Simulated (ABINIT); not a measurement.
## PbI2 (P-3m1): G0W0 with ABINIT, start to end

Aim: the G0W0 gap of PbI2 (P-3m1) on PBE, step by step.

Program: ABINIT 10.8.3. Level of theory: PBE and many-body steps on it, plane waves. Results are calculated unless marked as measured.

**1. The structure**

The structure is trigonal, space group P-3m1 (No. 164). Conventional cell: a = 4.555 Å, b = 4.555 Å, c = 6.977 Å, α = 90.00°, β = 90.00°, γ = 120.00°. Nearest to Pb lie 6 I at 3.21 Å. Nearest to I lie 3 Pb at 3.21 Å. Farther neighbours and most contacts between anions are not listed.

The cell and positions come from the Crystallography Open Database and are kept as given unless a step says otherwise. Spin-orbit coupling is left out unless a step names it.

**2. Ground state**

This step: ABINIT 10.8.3; DFT, PBE, plane waves, norm-conserving pseudopotentials.

The ground-state density comes first.

The input, run.abi:

```
acell 3*1.0 Angstrom
rprim 
  4.554999999978 0.000000000005 0.000000000000
  -2.277499999993 3.944745714217 0.000000000000
  0.000000000000 0.000000000000 6.977000000000
ntypat 2
znucl 82 53
natom 3
typat 1 2 2
xred 
  0.000000000000 0.000000000000 0.000000000000
  0.333333333333 0.666666666667 0.265000000000
  0.666666666667 0.333333333333 0.735000000000
pp_dirpath "pseudos"
pseudos "Pb.upf, I.upf"
ecut 34
ngkpt 6 6 4
nshiftk 1
shiftk 0 0 0
kptopt 1
chksymbreak 0
nband 41
occopt 1
tolvrs 1e-10
nstep 60
prtwf 0
optforces 0
optstress 0
indata_prefix "in"
outdata_prefix "out"
tmpdata_prefix "tmp"
```

Command:

```console
> OMP_NUM_THREADS=1 mpirun -n 4 abinit run.abi > log
```

Numbers of over 12 decimals in the logs are rounded to 6 here.

Log:

```text
.Version 10.8.3 of ABINIT. v10.8.2 released Aug 2026.

 Symmetries : space group P-3 m 1 (#164); Bravais hP (primitive hexag.)
================================================================================
 Values of the parameters that define the memory need of the present run
     intxc =       0    ionmov =       0      iscf =       7    lmnmax =       8
     lnmax =       8     mgfft =      72  mpssoang =       4    mqgrid =    3461
     natom =       3  nloc_mem =       1    nspden =       1   nspinor =       1
    nsppol =       1      nsym =      12    n1xccc =    2501    ntypat =       2
    occopt =       1   xclevel =       2
-    mband =          41        mffmem =           1         mkmem =           6
       mpw =        8025          nfft =      165888          nkpt =          24
================================================================================
  Rough estimation (10% accuracy) of disk space for files :
================================================================================

--------------------------------------------------------------------------------
------------- Echo of variables that govern the present computation ------------
--------------------------------------------------------------------------------
 -outvars: echo values of preprocessed input variables --------
            acell      1.8897261259E+00  1.8897261259E+00  1.8897261259E+00 Bohr

      chksymbreak           0
             ecut      3.40000000E+01 Hartree
-          fftalg         312

              ixc     -101130
              kpt      0.00000000E+00  0.00000000E+00  0.00000000E+00
                       1.66666667E-01  0.00000000E+00  0.00000000E+00
                       3.33333333E-01  0.00000000E+00  0.00000000E+00
                       5.00000000E-01  0.00000000E+00  0.00000000E+00
                       1.66666667E-01  1.66666667E-01  0.00000000E+00
                       3.33333333E-01  1.66666667E-01  0.00000000E+00
                       3.33333333E-01  3.33333333E-01  0.00000000E+00
                       0.00000000E+00  0.00000000E+00  2.50000000E-01
                       1.66666667E-01  0.00000000E+00  2.50000000E-01
   [... 13 further rows ...]
                       3.33333333E-01  1.66666667E-01  5.00000000E-01
                       3.33333333E-01  3.33333333E-01  5.00000000E-01
         kptrlatt        6    0    0      0    6    0      0    0    4
          kptrlen      5.16462150E+01
P           mkmem           6
            natom           3
            nband          41
            ngfft          48      48      72
             nkpt          24
            nstep          60
             nsym          12
           ntypat           2
              occ      2.000000  2.000000  2.000000  2.000000  2.000000  2.000000
                       2.000000  2.000000  2.000000  2.000000  2.000000  2.000000
                       2.000000  2.000000  2.000000  2.000000  2.000000  2.000000
                       2.000000  2.000000  2.000000  2.000000  2.000000  2.000000
                       2.000000  2.000000  2.000000  2.000000  2.000000  2.000000
                       2.000000  2.000000  2.000000  2.000000  2.000000  2.000000
                       0.000000  0.000000  0.000000  0.000000  0.000000
        optforces           0
        optstress           0
            prtwf           0
            rprim      4.5550000000E+00  5.0000000000E-12  0.0000000000E+00
[...]
spgroup         164

           tolvrs      1.00000000E-10

             xred      0.0000000000E+00  0.0000000000E+00  0.0000000000E+00
[...]
znucl       82.00000   53.00000

================================================================================

 chkinp: Checking input parameters for consistency.

================================================================================
== DATASET  1 ==================================================================
-   mpi_nproc: 4, omp_nthreads: 1 (-1 if OMP is not activated)

--- !DatasetInfo
iteration_state: {dtset: 1, }
dimensions: {natom: 3, nkpt: 24, mband: 41, nsppol: 1, nspinor: 1, nspden: 1, mpw: 8025, }
cutoff_energies: {ecut:  34.0, pawecutdg:  -1.0, }
electrons: {nelect:   7.20000000E+01, charge:   0.00000000E+00, occopt:   1.00000000E+00, tsmear:   1.00000000E-02, }

 Real(R)+Recip(G) space primitive vectors, cartesian coordinates (Bohr,Bohr^-1):
 R(1)=  8.6077025  0.0000000  0.0000000  G(1)=  0.1161750  0.0670737  0.0000000
 R(2)= -4.3038513  7.4544890  0.0000000  G(2)=  0.0000000  0.1341474  0.0000000
 R(3)=  0.0000000  0.0000000 13.1846192  G(3)=  0.0000000  0.0000000  0.0758460
 Unit cell volume ucvol=  8.4600459E+02 bohr^3
 Angles (23,13,12)=  9.00000000E+01  9.00000000E+01  1.20000000E+02 degrees

 getcut: wavevector=  0.0000  0.0000  0.0000  ngfft=  48  48  72
         ecut(hartree)=     34.000   => boxcut(ratio)=   2.08046

--- Pseudopotential description ------------------------------------------------
- Pb Generated using ONCVPSP code by D. R. Hamann
- 82.00000  22.00000  220131                  znucl, zion, pspdat
12 -101130 3 -1 1692                          pspcod,pspxc,lmax,lloc,mmax
     nproj     2     2     2     1
  pspatm : epsatm=   27.21822286
         --- l  ekb(1:nproj) -->
[...]
3    9.337611
 pspatm: atomic psp has been read  and splines computed

- I Generated using ONCVPSP code by D. R. Hamann
- 53.00000  25.00000  220131                  znucl, zion, pspdat
12 -101130 3 -1 1188                          pspcod,pspxc,lmax,lloc,mmax
     nproj     2     2     2     2
  pspatm : epsatm=   25.72445091
         --- l  ekb(1:nproj) -->
[...]
pspatm: atomic psp has been read  and splines computed

   5.66403298E+03                                ecore*ucvol(ha*bohr**3)
--------------------------------------------------------------------------------

_setup2: Arith. and geom. avg. npw (full set) are    8011.590    8011.586

================================================================================

--- !BeginCycle
iteration_state: {dtset: 1, }
solver: {iscf: 7, nstep: 60, nline: 4, wfoptalg: 0, }
tolerances: {tolvrs: 1.00E-10, }

     iter   Etot(hartree)      deltaE(h)  residm     vres2
 ETOT  1  -833.00231856157    -8.330E+02 1.084E+00 4.338E+02
 ETOT  2  -834.90180338063    -1.899E+00 7.595E-03 1.570E+01
 ETOT  3  -834.90477335230    -2.970E-03 1.826E-03 1.889E+00
 ETOT  4  -834.90510769772    -3.343E-04 5.393E-04 7.456E-01
 ETOT  5  -834.90522644409    -1.187E-04 1.639E-04 5.056E-02
 ETOT  6  -834.90522750166    -1.058E-06 8.121E-05 1.116E-02
 ETOT  7  -834.90522780638    -3.047E-07 5.874E-05 1.444E-03
 ETOT  8  -834.90522786029    -5.390E-08 5.852E-05 1.659E-04
 ETOT  9  -834.90522786888    -8.592E-09 3.703E-05 1.415E-05
 ETOT 10  -834.90522786934    -4.583E-10 3.353E-05 2.709E-07
 ETOT 11  -834.90522786941    -7.310E-11 1.973E-05 3.194E-09
 ETOT 12  -834.90522786937     3.524E-11 1.704E-05 1.802E-10
 ETOT 13  -834.90522786940    -3.058E-11 9.652E-06 1.943E-11

 At SCF step   13       vres2   =  1.94E-11 < tolvrs=  1.00E-10 =>converged.

--- !ResultsGS
iteration_state: {dtset: 1, }
comment   : Summary of ground state results
lattice_vectors:
- [  8.6077025,   0.0000000,   0.0000000, ]
- [ -4.3038513,   7.4544890,   0.0000000, ]
- [  0.0000000,   0.0000000,  13.1846192, ]
lattice_lengths: [   8.60770,    8.60770,   13.18462, ]
lattice_angles: [ 90.000,  90.000, 120.000, ] # degrees, (23, 13, 12)
lattice_volume:   8.4600459E+02
convergence: {deltae: -3.058E-11, res2:  1.943E-11, residm:  9.652E-06, diffor:  0.000E+00, }
etotal    :  -8.34905228E+02
entropy   :   0.00000000E+00
fermie    :   1.45798531E-01
cartesian_stress_tensor: null
pressure_GPa: null
xred      :
- [  0.0000E+00,   0.0000E+00,   0.0000E+00, Pb]
- [  3.3333E-01,   6.6667E-01,   2.6500E-01,  I]
- [  6.6667E-01,   3.3333E-01,   7.3500E-01,  I]
cartesian_forces: null
force_length_stats: {min: null, max: null, mean: null, }

 Integrated electronic density in atomic spheres:
 ------------------------------------------------
 Atom  Sphere_radius  Integrated_density
[...]
2        2.00000         20.72750398
    3        2.00000         20.72750398
================================================================================

 ----iterations are completed or convergence reached----

 Mean square residual over all n,k,spin=   10.894E-09; max=  96.516E-07
 reduced coordinates (array xred) for    3 atoms
       0.000000000000      0.000000000000      0.000000000000
       0.333333333333      0.666666666667      0.265000000000
       0.666666666667      0.333333333333      0.735000000000
 rms dE/dt=  0.0000E+00; max dE/dt=  0.0000E+00; dE/dt below (all hartree)
    1       0.000000000000      0.000000000000      0.000000000000
    2       0.000000000000      0.000000000000      0.000000000000
    3       0.000000000000      0.000000000000      0.000000000000

 cartesian coordinates (angstrom) at end:
    1      0.000000     0.000000     0.000000
    2     -2.67e-12     2.629830     1.848905
    3      2.277500     1.314915     5.128095
 length scales=  1.889726125908  1.889726125908  1.889726125908 bohr
              =  1.000000000000  1.000000000000  1.000000000000 angstroms
 prteigrs : about to open file out_EIG
 Fermi (or HOMO) energy (hartree) =   0.14580   Average Vxc (hartree)=  -0.31568
 Eigenvalues (hartree) for nkpt=  24  k points:
 kpt#   1, nband= 41, wtk=  0.00694, kpt=  0.0000  0.0000  0.0000 (reduced coord)
  -6.29119   -6.29116   -4.96319   -4.33282   -4.33278   -4.33273   -4.33273   -4.33269
  -4.33269   -2.82048   -2.82039   -2.82039   -1.46200   -1.46197   -1.46197   -1.46101
  -1.46101   -1.46050   -1.46050   -1.45974   -1.45942   -1.45942   -0.44660   -0.44660
  -0.44607   -0.44579   -0.44579   -0.30393   -0.27673   -0.10752    0.10351    0.10819
   0.10819    0.11148    0.11148    0.11960    0.23688    0.26993    0.26993    0.38184
   0.42292
 prteigrs : prtvol=0 or 1, do not print more k-points.

--- !EnergyTerms
iteration_state     : {dtset: 1, }
comment             : Components of total free energy in Hartree
kinetic             :  2.68710000128327E+02
hartree             :  3.12403823577432E+02
xc                  : -1.13202784043241E+02
Ewald energy        : -3.64183929011416E+02
psp_core            :  6.69503811814990E+00
local_psp           : -9.46646665652704E+02
non_local_psp       :  1.31928901404713E+00
total_energy        : -8.34905227869405E+02
total_energy_eV     : -2.27189286343432E+04
band_energy         : -1.37959483645717E+02

== END DATASET(S) ==============================================================
================================================================================

 -outvars: echo values of variables after computation  --------
           etotal     -8.3490522787E+02
            nband          41
             nkpt          24
          spgroup         164
 [... the other variables as echoed above ...]

 Calculation completed.
```

It took 4 min on 4 MPI ranks of Intel Xeon Platinum 8259CL at 2.50GHz (Skylake/Cascade Lake), shared host; peak memory 0.59 GiB; 16 min of CPU time.

This step gave:

```yaml
total_energy: -22718.9286 eV
gap: 2.233 eV
k_of_the_valence_top: 0, 0, 0.5
k_of_the_conduction_bottom: 0, 0, 0.5
least_direct_gap: 2.233 eV
```

The gap is direct, at (0.000, 0.000, 0.500).

(Part 1 of 3 ends here.)

[Paths, hosts, dates, memory and timing lines, banners, echoed tables and standing remarks are left out of the program output.]

[Logs are printed without paths, hosts, clocks, repeated set-up lines and the standing remarks that a program may print on its own settings, such as how far it seeks lower states.]

[Runs of the session that timed out or met a known fault of the program may be left out.]

[Hosts, paths, dates, database ids (printed as entryN), source tags and the programs' standing remarks are cut or masked in the printed files.]

[G0W0 gaps are taken among the corrected bands and points alone; a level outside them can change the order at an edge.]

[Where the unnamed code stands beside ABINIT at settings called matched, ABINIT's density can come from a denser mesh and the files from another edition; pairs whose starting gaps differed by over 0.03 eV were left out, so agreement reads better than it is.]
